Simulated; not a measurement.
## Optical response of CsPbCl3

Wanted: where CsPbCl3 starts to absorb, how strongly, and its refractive index.

Calculated with an electronic-structure code; DFT, PBE, plane-wave PAW, default files, scalar-relativistic, independent-particle optical response without local fields.

### 1. Starting point

Symmetry: Pm-3m, No. 221, cubic system. Conventional cell: a = 5.605 Å, b = 5.605 Å, c = 5.605 Å, α = 90.00°, β = 90.00°, γ = 90.00°. Nearest to Pb lie 6 Cl at 2.80 Å. Nearest to Cs lie 12 Cl at 3.96 Å. Cl has 2 Pb at 2.80 Å and 4 Cs at 3.96 Å nearest. Farther neighbours and most contacts between anions are not listed.

### 2. Ground state and bands

The self-consistent density comes first; it also tells whether there is a gap, which decides the occupations and the need for a Drude term.

This step: DFT, PBE, plane-wave PAW, default files, scalar-relativistic, ground state.

Input file input.yaml:

```yaml
crystal:
  lattice:
    - [5.605, 0.0, 0.0]
    - [0.0, 5.605, 0.0]
    - [0.0, 0.0, 5.605]
  atoms:
    - { symbol: Pb, position: [0.5, 0.5, 0.5] }
    - { symbol: Cs, position: [0.0, 0.0, 0.0] }
    - { symbol: Cl, position: [0.5, 0.0, 0.5] }
    - { symbol: Cl, position: [0.0, 0.5, 0.5] }
    - { symbol: Cl, position: [0.5, 0.5, 0.0] }
kpoints:
  mp_grid: { grid: [4, 4, 4] }
  band_path:
    path:
      - [[0.0, 0.0, 0.0], [0.0, 0.5, 0.0], [0.5, 0.5, 0.0], [0.0, 0.0, 0.0], [0.5, 0.5, 0.5], [0.0, 0.5, 0.0]]
      - [[0.5, 0.5, 0.0], [0.5, 0.5, 0.5]]
    npoints: 10
scf:
  occupations: { method: fermi_dirac, width: 0.05 }
  n_extra_bands: 9
hamiltonian:
  xc: pbe
  pseudopotentials: { kind: paw }
output:
  forces: true
  stress: true
  populations: true
  write_bands: true
  write_density: true
  write_potential: true
  elf: true
  volumetric_format: npy
```

Run with:

```bash
> dft run input.yaml --threads 4 --pin off --max-ram 8192MiB --backend cpu --events-out ev --progress --plain --runs-dir out
```

Numbers of over 12 decimals in the logs are rounded to 6 here.

Log:

```text
scf.n_extra_bands = 9 over 22 filled bands (N_el = 44.0): the run solves 31 bands
Engine: dft, x86_64-unknown-linux-gnu
Pseudopotentials: kind: paw
Pseudopotential: Pb, paw, valence charge 14, recommended cutoff 420 eV (normal), Pb.paw
Pseudopotential: Cs, paw, valence charge 9, recommended cutoff 420 eV (normal), Cs.paw
Pseudopotential: Cl, paw, valence charge 7, recommended cutoff 420 eV (normal), Cl.paw
Functional definition: PBE
  parameter kappa = 0.804
  parameter beta = 0.066725
  exchange = pbe_x(kappa = kappa, mu = beta*pi^2/3)
  correlation = pbe_c(beta = beta)
Crystal: 5 atoms, lattice volume = 176.087 Å³
Basis set: ecut = 420 eV, 3407 PW (Γ), exchange–correlation on 80×80×80 points (8 copies of the dense FFT grid, shifted against one another)
Bands: 31, of which v1, the nominal top of the filled ones, is band 22 counted from 1 (21 counted from 0)
Symmetry: 48 space group operations
Space group: Pm-3m (ITA 221), of the structure as read, at distance tolerance 5.6e-5 Å
k-points: 10 of 64
Non-local potential: Pb, projectors of the file, l = 0: 2, l = 1: 2, l = 2: 2, l = 3: 2
Non-local potential: Cs, projectors of the file, l = 0: 3, l = 1: 2, l = 2: 2, l = 3: 2
Non-local potential: Cl, projectors of the file, l = 0: 2, l = 1: 2, l = 2: 2
PAW form: soft (Blöchl's): semilocal exchange-correlation on the pseudo side does not see the compensation charge
PAW one-centre angular grid: Pb, 590 points (default); XC on 64 Gauss nodes
PAW one-centre angular grid: Cs, 194 points (default); XC on 64 Gauss nodes
PAW one-centre angular grid: Cl, 110 points (default); XC on 64 Gauss nodes
Initial density: superposition of atomic densities (neutral atoms: chi_scale 0, normalization atom), corrected by the library's trained network
Initial wavefunctions: pseudopotential atomic-orbital guess
Functional: x = pbe(κ = 0.804, μ = 0.219515), c = pbe(β = 0.066725)
SCF iter   1: F=—  HF=-20823.255763 eV  |F-HF|=—  |Δ(HF+E_count)|=         —  Δρ=5.38e-4  dr2=6.90e-4  ethr=1.77e-3  ⟨swp⟩=8.1  Hψ=1707  notcnv=0  defer=3
preconditioner: auto → Resta (q_TF=auto, 2.165 Å⁻¹)  ε∞=2.7  [insulator: Δε(μ)=1.936 eV  Ē_g=14.000 eV  σ=0.050 eV  W_gap=1.00  n_scr=26 (ndim 8)  ℏωp=18.1 eV  f_vac=0.062  D(μ)=0.00/eV (n_scr^D=0)  ε∞_Penn≈2.7]
SCF iter   2: F=—  HF=-20823.254524 eV  |F-HF|=—  |Δ(HF+E_count)|=   1.24e-3  Δρ=2.53e-4  dr2=1.05e-4  ethr=1.57e-6  ⟨swp⟩=2.9  Hψ=669  notcnv=0  defer=10
SCF iter   3: F=—  HF=-20823.254554 eV  |F-HF|=—  |Δ(HF+E_count)|=   2.97e-5  Δρ=1.04e-4  dr2=1.42e-5  ethr=2.39e-7  ⟨swp⟩=2.0  Hψ=484  notcnv=0  defer=10
SCF iter   4: F=—  HF=-20823.254565 eV  |F-HF|=—  |Δ(HF+E_count)|=   1.08e-5  Δρ=3.28e-5  dr2=1.68e-6  ethr=3.23e-8  ⟨swp⟩=2.5  Hψ=454  notcnv=0  defer=10
iter 5 did not close the SCF: its close was put off for the readings that it lacked (scf_convergence_deferred on its scf_iter line)
SCF iter   5: F=-20823.254568 eV  HF=-20823.254568 eV  |F-HF|=8.06e-8  |Δ(HF+E_count)|=   3.09e-6  Δρ=4.72e-6  dr2=4.05e-8  ethr=3.81e-9  ⟨swp⟩=2.0  Hψ=494  notcnv=0  defer=10
SCF iter   6: F=-20823.254568 eV  HF=-20823.254568 eV  |F-HF|=1.74e-9  |Δ(HF+E_count)|=   9.48e-8  Δρ=5.33e-7  dr2=7.15e-10  ethr=9.21e-11  ⟨swp⟩=11.4  Hψ=2255  notcnv=0
SCF 1 converged in 6 iterations: F = -20823.254568 eV  dr2 = 7.15e-10
  greatest PAW one-centre occupation: 0.983 electrons in one spin orbital (limit 2), on the Pb atom at site 0 (counted from 0), in its partial waves of l = 2
NSCF: frozen V_eff on 62 k-points
SCF converged after 6 iterations
Free energy (F): -20823.254568 eV
Harris-Foulkes:  -20823.254568 eV  (|F-HF|=1.74e-9)
Internal energy: -20823.254568 eV  (E = F + TS)
E sigma→0 (E₀):  -20823.254568 eV
Fermi energy:    5.057530 eV
--- Per-component energies (eV) ---
  E_band       = -234.020992
  E_kinetic    = 913.644674
  E_local      = -2668.271405  (includes V_loc(G=0)·N_el)
  E_nonlocal   = 465.775323
  E_hartree    = 1011.036652
  E_xc         = -718.582117
  E_vxc        = -627.253675  (∫ρ·V_xc dr)
  E_paw        = -17446.658709  (= ΣΔE_a)
  E_vpaw       = -339.989066  (= ΣTr[D̂ρ^β])
  E_aug_tail   = 0.000317  (compensation charges beyond the density's cutoff)
  E_ewald      = -2380.199303
  E_smearing   = -0.000000  (= −TS)
  E_closure    = -0.000000  (closes the sum)
  Σ components = -20823.254568   (vs F -20823.254568, Δ=0.00e0)
--- Forces (eV/Å), atoms counted from 1 ---
  atom   1  Pb     0.00000000    -0.00000000     0.00000000
  atom   2  Cs    -0.00000000     0.00000000    -0.00000000
  atom   3  Cl     0.00000000     0.00000000     0.00000000
  atom   4  Cl     0.00000000     0.00000000    -0.00000000
  atom   5  Cl     0.00000000     0.00000000     0.00000000
  max |Σ_I F_I| component: 2.03e-28 eV/Å
--- Stress (GPa, compression-positive) ---
        1.856824      -0.000000       0.000000
       -0.000000       1.856824       0.000000
       -0.000000      -0.000000       1.856824
  P = ⅓ Tr σ = 1.8568 GPa (18.568 kbar)
--- Band table (eV; the first three rows and the last of 10) ---
  k-point 0: bands = [... 18 lower, 1.4707, 1.5782, 1.5782, 1.5782, 7.4573, 8.3925, 8.3925, 9.3016, ... 5 higher]
  k-point 1: bands = [... 18 lower, 1.4216, 1.5233, 1.5233, 1.6771, 7.9621, 8.7425, 8.7969, 8.9438, ... 5 higher]
  k-point 2: bands = [... 18 lower, 1.3729, 1.4678, 1.4678, 2.4264, 7.1389, 8.7951, 9.3023, 9.4428, ... 5 higher]
  k-point 9: bands = [... 18 lower, 1.8981, 1.8981, 1.8981, 4.1221, 6.0485, 6.0485, 6.0485, 9.2141, ... 5 higher]
--- Löwdin populations: 5 sites ---
  site symbol       q [e]
     0     Pb     13.2644
     1     Cs      8.1917
     2     Cl      7.4693
     3     Cl      7.4693
     4     Cl      7.4693
  spilling = 0.003092 (of n_electrons = 44.000000)
```

Wall time 1.1 s (4 threads of AMD EPYC 9R45, shared host); peak memory 0.59 GiB.

This step gave:

```
free energy                  : -20823.2546 eV
Fermi energy                 : 5.058 eV
gap by band count            : 1.926 eV
electrons                    : 44
symmetry operations          : 48
pressure                     : 1.857 GPa
gap on the k-mesh            : 1.926 eV
volume                       : 176.1 Å³
gap on the path              : 1.926 eV
least direct gap on the path : 1.926 eV
```

There is a gap, 1.93 eV on the path, so no carriers' term is needed. The cell is left with a pressure of 1.9 GPa, as it stands unrelaxed at this level.

The electronic bands at the labelled points (eV, zero at the Fermi level; v1 is the highest filled band, c1 the lowest empty one):

| point | v4 | v3 | v2 | v1 | c1 | c2 | c3 | c4 |
| --- | --- | --- | --- | --- | --- | --- | --- | --- |
| Γ | -3.59 | -3.48 | -3.48 | -3.48 | 2.40 | 3.33 | 3.33 | 4.24 |
| halfway | -3.64 | -3.53 | -3.53 | -3.38 | 2.90 | 3.69 | 3.74 | 3.89 |
| X | -3.69 | -3.59 | -3.59 | -2.63 | 2.08 | 3.74 | 4.25 | 4.38 |
| halfway | -3.68 | -3.60 | -3.35 | -2.39 | 1.82 | 3.14 | 4.17 | 4.21 |
| M | -3.77 | -3.71 | -3.17 | -1.75 | 1.58 | 1.58 | 3.98 | 4.44 |
| halfway | -3.60 | -3.57 | -3.38 | -3.20 | 3.14 | 3.31 | 3.69 | 4.09 |
| Γ | -3.59 | -3.48 | -3.48 | -3.48 | 2.40 | 3.33 | 3.33 | 4.24 |
| halfway | -3.40 | -3.40 | -3.38 | -3.04 | 2.97 | 2.97 | 3.05 | 3.93 |
| R | -3.16 | -3.16 | -3.16 | -0.94 | 0.99 | 0.99 | 0.99 | 4.16 |
| halfway | -3.44 | -3.41 | -3.31 | -2.19 | 1.54 | 2.73 | 2.89 | 4.26 |
| X | -3.69 | -3.59 | -3.59 | -2.63 | 2.08 | 3.74 | 4.25 | 4.38 |
| jump to M | -3.77 | -3.71 | -3.17 | -1.75 | 1.58 | 1.58 | 3.98 | 4.44 |
| halfway | -3.38 | -3.38 | -3.16 | -1.55 | 1.28 | 1.28 | 2.55 | 4.52 |
| R | -3.16 | -3.16 | -3.16 | -0.94 | 0.99 | 0.99 | 0.99 | 4.16 |

Electrostatic potential energy in the ac plane at fractional y = 0.500, with atoms of Pb and Cl within 0.2 Å of it. With pseudopotentials it is smooth inside the atoms' cores, unlike the true potential.

Ten even steps from '_' (-45 eV) to '@' (9 eV), each cell a mean:
```
@@@@@@@@@@%%==____..**@@@@@@@@@@
@@@@@@@@@@@@##==--++%%@@@@@@@@@@
@@@@@@@@@@@@@@%%%%%%@@@@@@@@@@@@
@@@@@@@@@@@@@@@@%%@@@@@@@@@@@@@@
@@@@@@@@@@@@%%####%%%%@@@@@@@@@@
++##@@@@@@%%++::::--##%%@@@@%%**
__::##@@%%**::..::..--%%@@%%++..
____++%%%%++..--==::::##%%%%--__
__..**%%%%++..::--..::##@@%%==__
--++%%@@@@##--....::++%%@@@@##==
%%@@@@@@@@%%##++++**%%@@@@@@@@%%
@@@@@@@@@@@@@@%%%%%%@@@@@@@@@@@@
@@@@@@@@@@@@@@%%%%@@@@@@@@@@@@@@
@@@@@@@@@@@@%%**++##@@@@@@@@@@@@
@@@@@@@@@@@@++..__::##@@@@@@@@@@
@@@@@@@@@@%%--______++@@@@@@@@@@
```
Atoms in or near the plane, at fractional coordinates: Pb at (0.50, 0.50), Cl at (0.00, 0.50), Cl at (0.50, 0.00).

Valence density in the ac plane at fractional y = 0.500, with atoms of Pb and Cl within 0.2 Å of it. It is the smooth field of the valence electrons, not physical close to the nuclei.

Ten steps, logarithmic in the rise over the least value, from '_' (0.0 e/Å³) to '@' (8.5 e/Å³), each cell a mean:
```
________::==****++**++--..______
________..--++****++==::..______
________..::--======::..________
....______..::----::....____....
--::::......::------::......::--
++++--::..::==****++--::..::==++
****++--::==**%%%%##++--::==++**
==**++----==##@@@@%%**----==**++
++**++--::==##@@@@%%**----==****
**++==::::--++####**==::::--++**
==--::....::--======::....::--==
::....____..::::--::....__....::
__________..::------::..________
________..::==++++++--::________
________..--++******++::..______
________::==**++==**++--..______
```
Atoms in or near the plane, at fractional coordinates: Pb at (0.50, 0.50), Cl at (0.00, 0.50), Cl at (0.50, 0.00).

### 3. Spectrum

The spectrum is a sum over vertical transitions between filled and empty bands at the fixed density, so many empty bands are needed.

This step: DFT, PBE, plane-wave PAW, default files, scalar-relativistic, independent-particle optical response without local fields.

input.yaml, the sections that differ from step 2:

```yaml
kpoints:
  mp_grid: { grid: [4, 4, 4] }
scf:
  occupations: { method: fixed }
output:
  optics:
    e_range: [0, 22]
    de: 0.05
    sigma: 0.15
    nscf_kmesh: { grid: [6, 6, 6] }
    bands: { spectra_wanted_up_to: 22 }
# crystal, hamiltonian: as in step 2
```

Log:

```text
[...]
Crystal: 5 atoms, lattice volume = 176.087 Å³
Basis set: ecut = 420 eV, 3407 PW (Γ)
Bands: 27, of which v1, the nominal top of the filled ones, is band 22 counted from 1 (21 counted from 0)
Symmetry: 48 space group operations
[...]
k-points: 10 of 64
[...]
SCF iter   1: F=—  HF=-20823.255940 eV  |F-HF|=—  |Δ(HF+E_count)|=         —  Δρ=4.95e-4  dr2=5.49e-4  ethr=1.77e-3  ⟨swp⟩=4.9  Hψ=1116  notcnv=0  defer=24
[...]
SCF iter   8: F=-20823.254648 eV  HF=-20823.254648 eV  |F-HF|=3.64e-12  |Δ(HF+E_count)|=  1.82e-11  Δρ=3.75e-8  dr2=3.55e-12  ethr=1.00e-12  ⟨swp⟩=11.8  Hψ=1330  notcnv=0
SCF 1 converged in 8 iterations: F = -20823.254648 eV  dr2 = 3.55e-12
[...]
NSCF: frozen V_eff on 20 k-points
output.optics: what the bands over the 103 summed would add to eps1, eps2 and the energy-loss function is held between a lower and an upper bound (6 Lanczos steps). eps1, eps2 and their loss function (loss_summed_bands) are given on every row as the summed bands alone make them. Along an axis, on a row where the two bounds hold the loss function to about 1 % of the greater of itself and 0.5 % of |1/eps|, its cell (loss_completed) is given, with the completed eps1 and eps2 that it is formed of (a cell that is left empty reads nan in the table and null in the record). The two bounds hold it so along every axis on all 441 rows up to 22.000 eV. [rest of the remark cut]
SCF converged after 8 iterations
Free energy (F): -20823.254648 eV
[...]
Internal energy: -20823.254648 eV  (E = F + TS)
E sigma→0 (E₀):  -20823.254648 eV
Fermi energy:    4.122120 eV
[...]
--- Band table (eV; the first three rows and the last of 10) ---
  k-point 0: bands = [... 18 lower, 1.4707, 1.5782, 1.5782, 1.5782, 7.4574, 8.3927, 8.3927, 9.3016, ... 1 higher]
  k-point 1: bands = [... 18 lower, 1.4216, 1.5234, 1.5234, 1.6772, 7.9622, 8.7426, 8.7971, 8.9439, ... 1 higher]
  k-point 2: bands = [... 18 lower, 1.3729, 1.4678, 1.4678, 2.4264, 7.1389, 8.7953, 9.3025, 9.4428, ... 1 higher]
  k-point 9: bands = [... 18 lower, 1.8981, 1.8981, 1.8981, 4.1221, 6.0485, 6.0485, 6.0485, 9.2141, ... 1 higher]
```

It took 8.9 s on 4 threads; peak memory 1.6 GiB; 34 s of CPU time.

Read-outs, printed or worked out from the files:

| Quantity | Value |
| --- | --- |
| electronic dielectric constant ε∞, mean over x, y and z (by symmetry where fewer were run) | 4.298 |
| absorption onset, first axis (α over 10⁴ cm⁻¹, or the direct gap if that lies higher) | 1.954 eV |
| main peak of Im epsilon, first axis | 7.986 eV |
| photocurrent from vertical transitions in a film 500 nm thick on a perfect mirror (two passes), AM1.5G, no front reflection, all carriers collected | 15.20 mA/cm² |
| least direct gap on the mesh | 1.926 eV |
| bands summed | 103 |
| spectra valid up to | 28.65 eV |
| program's estimate of the k-sum error in Im epsilon | 0.06 % |
| electrons in the f-sum | 38.11 |

The Im ε, any direction has structure finer than the step of the table below, so its rows give means over 0.5 eV, whole bins alone (the curve runs from 0 to 22 eV). Peaks (eV: height): 4.65: 3.58, 8.00: 3.88, 10.95: 3.67, 12.15: 2.42, 13.85: 3.47, 14.40: 3.76.

Im ε, any direction against photon energy; means over each step:

photon energy (eV), Im ε, any direction and a bar:
```
      1.0       0.00 
      1.5       0.00 
      2.0       0.34 ###
      2.5       1.05 #########
      3.0       1.91 ################
      3.5       3.20 ############################
      4.0       3.16 ###########################
      4.5       3.48 ##############################
      5.0       3.37 #############################
      5.5       3.09 ###########################
      6.0       2.42 #####################
      6.5       2.31 ####################
      7.0       2.06 ##################
      7.5       2.21 ###################
      8.0       3.47 ##############################
      8.5       2.77 ########################
      9.0       2.04 ##################
      9.5       1.43 ############
     10.0       1.66 ##############
     10.5       2.21 ###################
     11.0       3.27 ############################
     11.5       1.98 #################
     12.0       2.23 ###################
     12.5       2.14 ##################
     13.0       2.54 ######################
     13.5       3.07 ###########################
     14.0       3.17 ###########################
     14.5       3.15 ###########################
     15.0       1.33 ###########
     15.5       0.92 ########
     16.0       1.06 #########
     16.5       1.09 #########
     17.0       0.98 ########
     17.5       0.69 ######
     18.0       0.53 #####
     18.5       0.51 ####
     19.0       0.54 #####
     19.5       0.62 #####
     20.0       0.49 ####
     20.5       0.46 ####
     21.0       0.44 ####
     21.5       0.41 ####
```

The Re ε, any direction by photon energy:

photon energy (eV), Re ε, any direction and a bar from the least value:
```
        0       4.30 ########################
        1       4.46 ########################
        2       5.41 ############################
        3       5.79 ##############################
        4       4.09 #######################
        5       2.87 ##################
        6       2.15 ##############
        7       2.67 #################
        8       2.06 ##############
        9       0.88 #########
       10       1.80 #############
       11       1.00 ##########
       12       1.41 ###########
       13       1.31 ###########
       14      -0.04 #####
       15      -1.24 
       16      -0.06 #####
       17      -0.30 ####
       18      -0.03 #####
       19       0.26 ######
       20       0.20 ######
       21       0.28 ######
       22       0.25 ######
```

The loss function −Im 1/ε at q → 0, any direction has structure finer than the step of the table below, so its rows give means over 1 eV, whole bins alone (the curve runs from 0 to 22 eV). Peaks (eV: height): 9.2: 0.453, 18.1: 2.01, 19.9: 1.83.

The loss function −Im 1/ε at q → 0, any direction by energy loss; means over each step:

| energy loss (eV) | loss function −Im 1/ε at q → 0, any direction |
| --- | --- |
| 1 | 0 |
| 2 | 0.0130 |
| 3 | 0.0550 |
| 4 | 0.118 |
| 5 | 0.176 |
| 6 | 0.239 |
| 7 | 0.223 |
| 8 | 0.218 |
| 9 | 0.398 |
| 10 | 0.256 |
| 11 | 0.293 |
| 12 | 0.355 |
| 13 | 0.301 |
| 14 | 0.302 |
| 15 | 0.480 |
| 16 | 0.944 |
| 17 | 1.01 |
| 18 | 1.77 |
| 19 | 1.53 |
| 20 | 1.68 |
| 21 | 1.59 |

Refractive index n and extinction k against photon energy:

| photon energy (eV) | n | k |
| --- | --- | --- |
| 0 | 2.07 | 0 |
| 1 | 2.11 | 0 |
| 2 | 2.33 | 0.0706 |
| 3 | 2.44 | 0.377 |
| 4 | 2.15 | 0.726 |
| 5 | 1.90 | 0.857 |
| 6 | 1.64 | 0.731 |
| 7 | 1.74 | 0.596 |
| 8 | 1.80 | 1.08 |
| 9 | 1.26 | 0.838 |
| 10 | 1.46 | 0.567 |
| 11 | 1.54 | 1.17 |
| 12 | 1.43 | 0.791 |
| 13 | 1.43 | 0.855 |
| 14 | 1.24 | 1.25 |
| 15 | 0.512 | 1.23 |
| 16 | 0.718 | 0.758 |
| 17 | 0.613 | 0.825 |
| 18 | 0.497 | 0.531 |
| 19 | 0.645 | 0.396 |
| 20 | 0.595 | 0.397 |
| 21 | 0.634 | 0.354 |
| 22 | 0.610 | 0.352 |

Values under 1 per cm are given as 1. Table of absorption coefficient, any direction by photon energy:

| photon energy (eV) | absorption coefficient, any direction (1/cm) |
| --- | --- |
| 0.000 | 1 |
| 0.500 | 1 |
| 1.000 | 1 |
| 1.500 | 1 |
| 2.000 | 14303 |
| 2.500 | 55998 |
| 3.000 | 1.1e5 |
| 3.500 | 2.6e5 |
| 4.000 | 2.9e5 |
| 4.500 | 3.9e5 |
| 5.000 | 4.3e5 |
| 5.500 | 5.2e5 |
| 6.000 | 4.4e5 |
| 6.500 | 5.2e5 |
| 7.000 | 4.2e5 |
| 7.500 | 4.6e5 |
| 8.000 | 8.8e5 |
| 8.500 | 8.9e5 |
| 9.000 | 7.6e5 |
| 9.500 | 4.8e5 |
| 10.000 | 5.8e5 |
| 10.500 | 6.4e5 |
| 11.000 | 1.3e6 |
| 11.500 | 8.8e5 |
| 12.000 | 9.6e5 |
| 12.500 | 9.1e5 |
| 13.000 | 1.1e6 |
| 13.500 | 1.5e6 |
| 14.000 | 1.8e6 |
| 14.500 | 2.3e6 |
| 15.000 | 1.9e6 |
| 15.500 | 1.3e6 |
| 16.000 | 1.2e6 |
| 16.500 | 1.3e6 |
| 17.000 | 1.4e6 |
| 17.500 | 1.2e6 |
| 18.000 | 9.7e5 |
| 18.500 | 8.0e5 |
| 19.000 | 7.6e5 |
| 19.500 | 9.5e5 |
| 20.000 | 8.1e5 |
| 20.500 | 7.4e5 |
| 21.000 | 7.5e5 |
| 21.500 | 6.5e5 |
| 22.000 | 7.9e5 |

At chosen wavelengths:

| wavelength (nm) | n | k | R (%) | 1/α |
| --- | --- | --- | --- | --- |
| 1550 | 2.10 | 0.000 | 12.5 | over 1 mm |
| 800 | 2.18 | 0.000 | 13.8 | over 1 mm |
| 633 | 2.32 | 0.053 | 15.8 | 956 nm |
| 532 | 2.35 | 0.180 | 16.5 | 235 nm |
| 405 | 2.45 | 0.408 | 18.8 | 79 nm |
| 365 | 2.40 | 0.678 | 20.1 | 43 nm |
| 308 | 2.15 | 0.728 | 17.7 | 34 nm |

Through 1 µm of it, D65 light comes out red, dark (x = 0.637, y = 0.358; 5 % transmitted). A larger true gap would move the edge to shorter wavelengths and change the colour.

The f-sum over the summed bands holds 38.1 of the cell's 44 electrons outside the frozen cores. Up to 22 eV the strength has a mean oscillator energy of 8.5 eV, close to the main peak.

[end of part 1 of 2]

[Logs are printed without paths, hosts, clocks, repeated set-up lines and the standing remarks that a program may print on its own settings, such as how far it seeks lower states.]

[Hosts, paths, dates, database ids (printed as entryN), source tags and the programs' standing remarks are cut or masked in the printed files.]
